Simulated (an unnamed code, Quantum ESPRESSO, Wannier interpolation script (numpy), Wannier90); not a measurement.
# MgCd: spin Hall conductivity from Wannier functions

Wanted: a Wannier model of MgCd with spin–orbit coupling and its spin Hall conductivity.

Program: the unnamed code. Level of theory: PBE, plane waves, spinors with spin–orbit coupling; Wannier interpolation. Results are calculated unless marked as measured.

Report form: the programs' logs are mostly left out.

### Step 1. Starting point

It takes space group Pm-3m (No. 221, cubic). The conventional cell has a = 3.473 Å, b = 3.473 Å, c = 3.473 Å, α = 90.00°, β = 90.00°, γ = 90.00°. Nearest to Mg lie 8 Cd at 3.01 Å. Cd has 8 Mg at 3.01 Å nearest. Farther neighbours are not listed.

The cell is taken from the Materials Project. The cell comes from a database of computed structures and need not be a phase that has been made.

### Step 2. SCF on spinors

Without spin–orbit coupling the spin Hall conductivity of a non-magnetic crystal vanishes, so the run uses two-component states. It also sets the energy scale for the windows of the Wannier step. A path through the zone is solved too, as a test for the model.

input.yaml reads:

```yaml
crystal:
  lattice:
    - [3.4730962, 0.0, 0.0]
    - [0.0, 3.4730962, 0.0]
    - [0.0, 0.0, 3.4730962]
  atoms:
    - { symbol: Mg, position: [0.5, 0.5, 0.5] }
    - { symbol: Cd, position: [0.0, 0.0, 0.0] }
kpoints:
  mp_grid: { grid: [6, 6, 6] }
  band_path:
    path:
      - [0.0, 0.0, 0.0]
      - [0.0, 0.5, 0.0]
      - [0.5, 0.5, 0.0]
      - [0.0, 0.0, 0.0]
      - [0.5, 0.5, 0.5]
      - [0.0, 0.5, 0.0]
    npoints: 15
scf:
  occupations: { method: fermi_dirac, width: 0.05 }
  n_extra_bands: 14
  max_iter: 120
hamiltonian:
  xc: pbe
magnetization:
  noncollinear: true
  spin_orbit: true
output:
  write_bands: true
  eigenvalues: true
checkpoint:
  write: ck
```

Command:

```bash
> dft run input.yaml --threads 2 --pin off --max-ram 6144MiB --backend cpu --events-out ev --progress --plain --runs-dir out
```

Wall time 8.1 s (2 threads of Arm Neoverse V2, shared host); peak memory 0.4 GiB.

Numbers from this step:

```
Fermi energy : 10.91 eV
```

The run, held to time reversal, converged; its Fermi energy lies at 10.91 eV on this program's zero.

### Step 3. Overlaps and projections

Hall sums need up to millions of k-points, far too many to solve directly. Wannier functions carry the Hamiltonian from a coarse mesh to any point. States in the frozen window are kept exactly on the mesh, and the wide outer window gives the s and p orbitals states to project on.

Trial orbitals: Mg 3s, Mg 3p, Cd 5s, Cd 5p and Cd 4d (26 spinor functions). The windows are counted from the Fermi energy of the run before: outer to 32.7 eV above it, frozen to 2.9 eV.

input.yaml, the sections that differ from step 2:

```yaml
kpoints:
  mp_grid: { grid: [6, 6, 6] }
checkpoint:
  read: ck
output:
  wannier:
    kmesh: [4, 4, 4]
    projections:
      - { species: Mg, l: s, shell: 3 }
      - { species: Mg, l: p, shell: 3 }
      - { species: Cd, l: s, shell: 5 }
      - { species: Cd, l: p, shell: 5 }
      - { species: Cd, l: d, shell: 4 }
    seedname: w
    disentanglement: { window: [1.24, 43.65], frozen_window: [1.24, 13.77] }
# crystal, scf, hamiltonian, magnetization: as in step 2
```

It took 14 s on 2 threads; peak memory 0.53 GiB; 27 s of CPU time.

The run warns that some states missed the solver's threshold; the test on the path below shows whether that reached the model.

The run wrote the overlaps, projections and energies for the next step.

### Step 4. Interpolation on dense meshes

The spin Berry curvature peaks sharply where spin–orbit coupling splits states near the Fermi energy, so the sum is repeated on finer meshes, and a temperature smooths the occupation step.

A script picks the subspace from the projections, lowers the spread by a short descent, and takes spin and orbital operators from the orthonormalised projections. Pairs of states closer than 0.02 eV are damped in the spin and orbital sums (the key broadening serves the optics alone). Meshes are rounded to multiples of the Wannier mesh, and the results are averaged over the point group, which imposes its zeros and equalities. The tops of the windows are set anew from the energies on the Wannier mesh. The key l_leaves_out drops the listed p shells from the orbital operator. 

berry.in reads:

```
seed = w
model = projections
fermi_energy = 10.90696
temperature = 300
threads = 2
electrons = 14
meshes = 28 28 28  60 60 60  92 92 92
reduce_mesh = true
outer_window = 1.24 41.15
frozen_window = 1.24 13.91
subspace_iterations = 15
spread_steps = 150
start = atomic
l_leaves_out = 2 4  # p shells of the metals
broadening = 0.05
bands_file = bands.tsv
path = 0 0 0  0 0.5 0  0.5 0.5 0  0 0 0  0.5 0.5 0.5  0 0.5 0
check_window = 1.5
```

Command:

```bash
> python berry.py berry.in
```

The job ended after 34 s (2 threads; peak memory 0.28 GiB; 65 s of CPU time).

The model misses the run's bands near the Fermi energy by more than 50 meV r.m.s. or 400 meV, so its sums are not taken as properties.

This step gave:

| Quantity | Value |
| --- | --- |
| least singular value of the projections | 0.1446 |
| miss along the path near the Fermi energy, r.m.s. | 0.1592 eV |
| miss along the path near the Fermi energy, largest | 0.3953 eV |

### Step 5. Summary of results

```json
{
  "Hall conductivities": "none obtained"
}
```

No Hall value is taken from this chain: the model missed its limits, as told above.

[Logs and program files are shortened in this print: banners, set-up blocks, solver, clock and traceback lines can be left out without a mark of their own.]

[Logs are printed without paths, hosts, clocks, repeated set-up lines and the standing remarks that a program may print on its own settings, such as how far it seeks lower states.]

[Hosts, paths, dates, database ids (printed as entryN), source tags and the programs' standing remarks are cut or masked in the printed files.]

[Where a cell is said to come from a database of computed structures, the database is the Materials Project.]

[Lattice constants of own cells that a recipe calls measured were typed without a cited source.]

[This study's Quantum ESPRESSO runs used version 7.5.]
